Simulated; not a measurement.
# The self-interstitial K_i (8-fold void) in KF (Fm-3m) at charge +1, part 2 of 2

Wanted: the geometry of K_i (8-fold void) at charge +1 in KF (Fm-3m), and the states that it brings. We take a cell of 54 host atoms with 1 K put in.

Plane-wave PAW DFT, PBEsol; relaxation and single points of a defect supercell at fixed charge in a uniform background.

So far: The starting structure; Geometry, PBEsol.

### 3. Single point on the relaxed structure

Level of this step: plane-wave PAW DFT, PBEsol; single point of a charged defect supercell on the structure relaxed with PBEsol; PAW set soft_1.

Defect states can disperse in a cell of this size, so the energy is taken again at a 2×2×2 shifted mesh, on the relaxed structure. This run also reports how far each state near the gap is spread.

The sampling is now a 2×2×2 shifted mesh.

qp1.point/input.yaml reads:

```yaml
crystal:
  checkpoint: "../qp1.relax.run"
  host: checkpoint
total_charge: 1
basis:
  ecutwfc: 420
  xc_grid: 2
hamiltonian:
  xc: pbesol
  pseudopotentials: { kind: paw, paw: { folder: soft_1 }, xc_functional: pbe }
kpoints:
  mp_grid: { grid: [2, 2, 2], shift: [0.5, 0.5, 0.5] }
scf:
  occupations: { method: fermi_dirac, width: 0.01 }
  max_iter: 60
output:
  forces: true
  eigenvalues: true
  charged_corrections:
    epsilon: 2.02
    static_epsilon: 6.21
    defect_position: [0.75, 0.75, 0.083333]
  eigenstates: { localisation: true }
  populations: true
  band_densities: [{ bands: [v1, v1] }, { bands: [c1, c1] }]
  write_density: true
  write_potential: true
  volumetric_format: npy
  elf: true
checkpoint:
  read: "../qp1.relax.run"
  write: "../qp1.point.run"
  compress: false
  write_wavefunctions: false
  write_every: 100000
```

Command:

```console
$ dft run input.yaml --threads 4 --pin off --max-ram 7536MiB --backend cpu --events-out ev --progress --plain --runs-dir out
```

Numbers of over 12 decimals in the logs are rounded to 6 here.

The log of the run:

```text
[...]
crystal.checkpoint: the structure is that of <dir>, a `relax` run, at its step 5: its result, under pbesol at a charge of 1 e; 55 atoms read, 0 with a starting moment; crystal.structure_sha256 for this input is
[...]
Crystal: 55 atoms, lattice volume = 1009.949 Å³
Basis set: ecut = 420 eV, 19795 PW (Γ), exchange–correlation on 160×160×160 points (8 copies of the dense FFT grid, shifted against one another)
Bands: 275, of which v1, the nominal top of the filled ones, is band 220 counted from 1 (219 counted from 0)
Symmetry: 1 space group operations
[...]
k-points: 4 of 8 (time reversal used)
[...]
SCF iter   4: F=-64136.650121 eV  HF=-64136.650121 eV  |F-HF|=4.96e-8  |Δ(HF+E_count)|=   2.67e-7  Δρ=2.98e-6  dr2=5.70e-8  ethr=2.27e-11  ⟨swp⟩=13.2  Hψ=7629  notcnv=0
SCF 1 converged in 4 iterations: F = -64136.650121 eV  dr2 = 5.70e-8
[...]
SCF converged after 4 iterations
Free energy (F): -64136.650121 eV
[...]
Internal energy: -64136.650121 eV  (E = F + TS)
E sigma→0 (E₀):  -64136.650121 eV
Fermi energy:    4.940459 eV
[...]
--- Forces (eV/Å), atoms counted from 1 ---
  atom   1  K     -0.00123095    -0.00142347     0.00183500
  atom   2  F     -0.00102298     0.00109547    -0.00153695
  [... 10 atoms left out ...]
  atom  13  K     -0.00214518     0.00237346     0.00279036
  [... 18 atoms left out ...]
  atom  32  F     -0.00070148     0.00213711     0.00351493
  [... 4 atoms left out ...]
  atom  37  K      0.00114286     0.00070223     0.00270925
  [... 1 atom left out ...]
  atom  39  K     -0.00060724    -0.00172870    -0.00068024
  [... 4 atoms left out ...]
  atom  44  F      0.00258748    -0.00106450     0.00111150
  [... 4 atoms left out ...]
  atom  49  K     -0.00243584    -0.00035641    -0.00000040
  atom  50  F     -0.00138444    -0.00546871    -0.00341360
  atom  51  K      0.00211157     0.00355377    -0.00140505
  [... 2 atoms left out ...]
  atom  54  F      0.00255347     0.00265584    -0.00139343
  atom  55  K     -0.00822629     0.00089032    -0.00470742
  max |Σ_I F_I| component: 5.94e-6 eV/Å
--- Charged-cell corrections in eV (Makov–Payne, q = +1.000 e, ε = 2.020 of the electrons, 6.210 with the ions) ---
[...]
E_corr1          = +1.026070  (monopole, q²α_M/2εL)
  F Makov-Payne    = n/a  (the rows are of the electrons' constant alone; dft place-levels tells what screens the charge)
[...]
--- Band table (eV) ---
[...]
[... further k-points left out ...]
--- Löwdin populations: 55 sites ---
  site symbol       q [e]
     0      K      8.1410
     1      F      7.7716
  [... 10 atoms left out ...]
    12      K      8.1236
  [... 18 atoms left out ...]
    31      F      7.7692
  [... 4 atoms left out ...]
    36      K      8.1233
  [... 1 atom left out ...]
    38      K      8.1410
  [... 4 atoms left out ...]
    43      F      7.7692
  [... 4 atoms left out ...]
    48      K      8.1238
    49      F      7.7693
    50      K      8.1235
  [... 2 atoms left out ...]
    53      F      7.7692
    54      K      8.1082
  spilling = 0.005302 (of n_electrons = 440.000000)
--- Band densities, each state counted as filled ---
  window                                       electrons  max residual (eV)  cut levels
  bands: [v1, v1]                               2.000000             2.7e-9           1
  bands: [c1, c1]                               2.000000             4.0e-5           0
```

Elapsed: 80 s, on 4 threads of Arm Neoverse V1, shared host; peak memory 4.8 GiB; 5.1 min of CPU time.

The column dr2 measures how far the density is from self-consistency, as an energy; F and HF (Harris–Foulkes) agree once it is small.

Under PBEsol at a 2×2×2 shifted mesh the largest force component on this structure is 0.01 eV/Å.

From eigenstates.tsv, first k-point; energies on the run's zero. The participation number counts the atoms that a state is spread over, of 55; bands count from 0.

| spin | band | energy (eV) | occupation | participation | largest share on | share |
| --- | --- | --- | --- | --- | --- | --- |
| both | 214 | 1.731 | 2.00 | 6.9 | F22 | 0.21 |
| both | 215 | 1.739 | 2.00 | 6.3 | F22 | 0.31 |
| both | 216 | 1.740 | 2.00 | 6.1 | F6 | 0.33 |
| both | 217 | 1.743 | 2.00 | 9.2 | F30 | 0.17 |
| both | 218 | 1.764 | 2.00 | 9.2 | F40 | 0.16 |
| both | 219 | 1.764 | 2.00 | 9.1 | F16 | 0.17 |
| both | 220 | 8.101 | 0.00 | 52.6 | F32 | 0.03 |
| both | 221 | 9.417 | 0.00 | 49.9 | F50 | 0.03 |
| both | 222 | 9.851 | 0.00 | 19.5 | K55 | 0.14 |
| both | 223 | 9.854 | 0.00 | 19.5 | K55 | 0.14 |
| both | 224 | 9.979 | 0.00 | 33.3 | K37 | 0.07 |

Under PBEsol at the first k-point of a 2×2×2 shifted mesh, the highest filled state is spread over 9 of 55 atoms, and the lowest empty one, 6.34 eV above it, is spread over 53 of 55 atoms.

Löwdin populations of the atoms near the centre, and their excess over far atoms of the same element, which can also hold differences between inequivalent host sites (the log counts sites from 0):

```csv
atom,distance from the centre (Å),electrons,excess
K55,0.01,8.108,-0.032
F44,2.36,7.769,-0.003
F50,2.36,7.769,-0.003
F54,2.37,7.769,-0.003
F32,2.37,7.769,-0.003
K51,2.78,8.124,-0.016
K13,2.78,8.124,-0.016
K49,2.78,8.124,-0.016
```

Smooth density of the highest filled band in the ac plane at fractional y = 0.750, through the centre, with atoms of K within 0.45 Å of it.

Ten steps, logarithmic in the rise over the least value, from '0' (0.00 × 1e-2 Å⁻³) to '9' (4.00 × 1e-2 Å⁻³), each cell a mean:
```
00000000122100000000000000000000
00000110000000111000000000000000
00000122100000121000000000000000
00000133210000000111000000000000
00000012210000000121000000000000
00000001110000000011000000000000
00000000000000000000000000000000
00112100110000000000100122110000
00134442122000010000121245431001
00136776311100122100111257764200
00025899631000123320000257997420
00002699853100012221000025787642
10000156653100000000000001345543
10000002332100000000000000002332
00000000011000000000000000000011
00011100000000000000000000000000
00123321011000000000000000000000
00135543100000000000000000000000
00025776420000000000000000000000
00013799742100000000000000000000
00002578863100000000000000000000
00000245653200000000000000000000
00000011221100000000000000000000
00000000121000000000000000000000
```
Columns run along a (11.3 Å), rows up along c (11.3 Å). Atoms in or near the plane, at fractional coordinates: K at (0.75, 0.08).

Smooth density of the lowest empty band in the ac plane at fractional y = 0.750, through the centre, with atoms of K within 0.45 Å of it.

Values in units of 1e-3 Å⁻³, 13 rows by 16 columns, each cell a mean:
```
0.7 1.4 1.8 1.5 0.5 0.4 1.4 2.0 1.6 0.7 1.6 3.8 2.1 1.3 3.4 2.4
2.6 1.4 0.5 0.4 1.1 1.2 1.4 1.0 0.3 0.7 1.9 3.8 3.1 0.7 1.5 3.6
4.3 3.8 2.2 0.8 1.2 2.3 2.7 2.2 1.1 1.0 2.9 4.5 4.4 2.3 1.2 2.8
2.8 3.6 3.1 1.6 0.7 1.6 2.6 2.7 1.8 0.8 1.8 3.6 4.1 3.1 1.3 1.2
0.7 1.8 1.9 1.2 0.3 0.4 1.3 1.9 1.6 0.4 0.5 1.2 2.2 2.0 0.8 0.4
0.7 0.9 0.4 0.5 0.7 0.7 1.1 0.9 0.5 1.0 1.0 1.0 0.9 0.4 0.7 0.8
2.2 2.1 1.0 0.3 0.9 2.3 3.0 2.1 0.5 0.8 2.7 3.3 2.3 0.8 0.4 1.4
2.4 2.7 2.2 1.2 0.9 2.3 3.8 4.0 2.2 0.7 2.3 4.3 4.1 2.5 1.0 1.3
1.1 2.2 2.2 1.3 0.3 0.8 2.6 4.0 3.8 1.5 1.2 3.7 4.4 3.2 0.9 0.4
0.4 1.0 0.8 0.9 0.6 0.4 1.2 1.7 2.2 3.4 3.3 3.8 3.1 1.7 1.4 0.7
2.6 2.0 0.7 0.3 1.1 2.2 2.7 2.0 0.6 1.3 1.7 1.7 1.7 0.8 0.9 2.4
4.5 4.0 2.6 1.0 1.1 2.8 4.2 4.4 3.4 2.6 1.3 6.1 5.6 1.3 2.6 3.6
3.4 4.1 3.5 1.7 0.5 1.5 3.5 4.3 3.7 3.1 3.6 2.5 4.7 1.3 3.6 3.2
```
Columns run along a (11.3 Å), rows up along c (11.3 Å). Atoms in or near the plane, at fractional coordinates: K at (0.75, 0.08).

Valence density in the ac plane at fractional y = 0.750, through the centre, with atoms of K within 0.45 Å of it. It is the smooth field of the valence electrons, not physical close to the nuclei.

Ten steps, logarithmic in the rise over the least value, from '_' (0.0 e/Å³) to '@' (4.1 e/Å³), each cell a mean:
```
++++--::::..::--++####**==::..::::--==++++==::::--====--::::--==
++++==----==------++****==----------==++++==--::::------::::::==
--====--==++++==----------::--++++++==--==----..::--++++==--::::
....::::--++**++==::........::==++**++--::::......::==**++==::..
________..--======::..______..::--====--::..______..::======--..
__________..::----::..__________..::--::::..__________::::--::..
..__________::--====--..________..::--====::..________..::--==--
==::..____..::==****++==::______..::==****++--..______..--++****
**==::..::::::--++####**==::::::::::==**####++--::::::::::++**##
**++------==----==++****==----====----==****++==----====----++**
==------==++**==------==--::--++++++==----====--::==++**++------
........--++**++==::........::==++**++--::........--==****==--..
________..--======::..______..::--====--::..______..::======--..
__________..::----::..__________::--==--::..__________::::--::..
::__________::--====--..________..--==++==--..________..--====--
++--..____..::==****++==..______..::==++++==::..______..--++****
**++::......::--++####++--::..::....::======--......::::::==**##
**++------==------++**++==::--====--::::::::::..::--====----==**
----::--==++++==----------::--++++++--::::::::::::--++++++--::--
........--++**++==::........::==++**==----++****==--==++++==--..
________..--======::..______..::--====--==**%%@@%%**==--====--..
__________..::----::..__________..::::::--**%%@@@@@@##--::::::..
..__________::--====--..________....::::::==##@@@@@@%%++::..::::
----..______::==******==::______..::====--::--**##%%##++::::--==
```
Columns run along a (11.3 Å), rows up along c (11.3 Å). Atoms in or near the plane, at fractional coordinates: K at (0.75, 0.08).

From the caveats of place-levels on the PBEsol run of this state at a 2×2×2 shifted mesh, each cut to its opening words:

- charge +1: it parts from the run at its places by a charge that spreads by about 3 Å along one vector (1.6 Å or more is wide), by its potential at epsilon 2.02, taken for [...]
- charge +1: its alignment with the host at atomic sites is doubtful: the mean over the far sites moves by -0.1199 eV from their farther parts to their nearer, more than [...]
- charge +1: its displacements don't fall off away from the defect: farther atoms stand 0.029 Å off the host's places

### 4. Results

- charge: +1
- total moment: none, the run has no spin polarisation
- energy gained in the first finished relaxation of this state as set up: 3.61 eV, from the start as set up
- largest displacement from the places given at the start: 0.49 Å
- neighbours of K55: F 2.36, F 2.36, F 2.36, F 2.37, K 2.78, K 2.78, K 2.78, K 2.79 Å
- highest filled state at the first k-point: spread over 9 of 55 atoms
- lowest empty state at the first k-point: 6.34 eV above it, spread over 53 of 55 atoms

In words: At charge +1 the cell relaxes by 3.61 eV from its start (a figure that depends in part on that start) in its first finished relaxation; after the last one (PBEsol) atoms stand up to 0.49 Å from the places given at the start; at the first k-point the highest filled state is spread over 9 of 55 atoms and the lowest empty one lies 6.34 eV above it. place-levels (PBEsol) holds charge +1 at 0 μB, and puts (+1/0) at 6.23 eV (with band filling) above the valence top, with a gap of 6.15 eV. The energy fell by 3.612 eV from the randomly displaced start; against the sites as typed, K37 ends farthest off, by 0.49 Å, once the mean shift is taken out. Against a neutral run at the same places, place-levels reads the difference in charge as wide (2.96 Å where it is widest against the cell, wide from 1.59 Å); the carrier so read can be that of either run. Keep in mind: PBEsol makes the gap too small and tends to spread out bound carriers.

[Logs are printed without paths, hosts, clocks, repeated set-up lines and the standing remarks that a program may print on its own settings, such as how far it seeks lower states.]

[Hosts, paths, dates, database ids (printed as entryN), source tags and the programs' standing remarks are cut or masked in the printed files.]

[A defect's name tells the site on which it was built; relaxed atoms can leave that site.]

[For some hosts the program warned that the k-mesh of the response run may be too coarse for force constants and the static dielectric constant; such warnings are not shown here.]
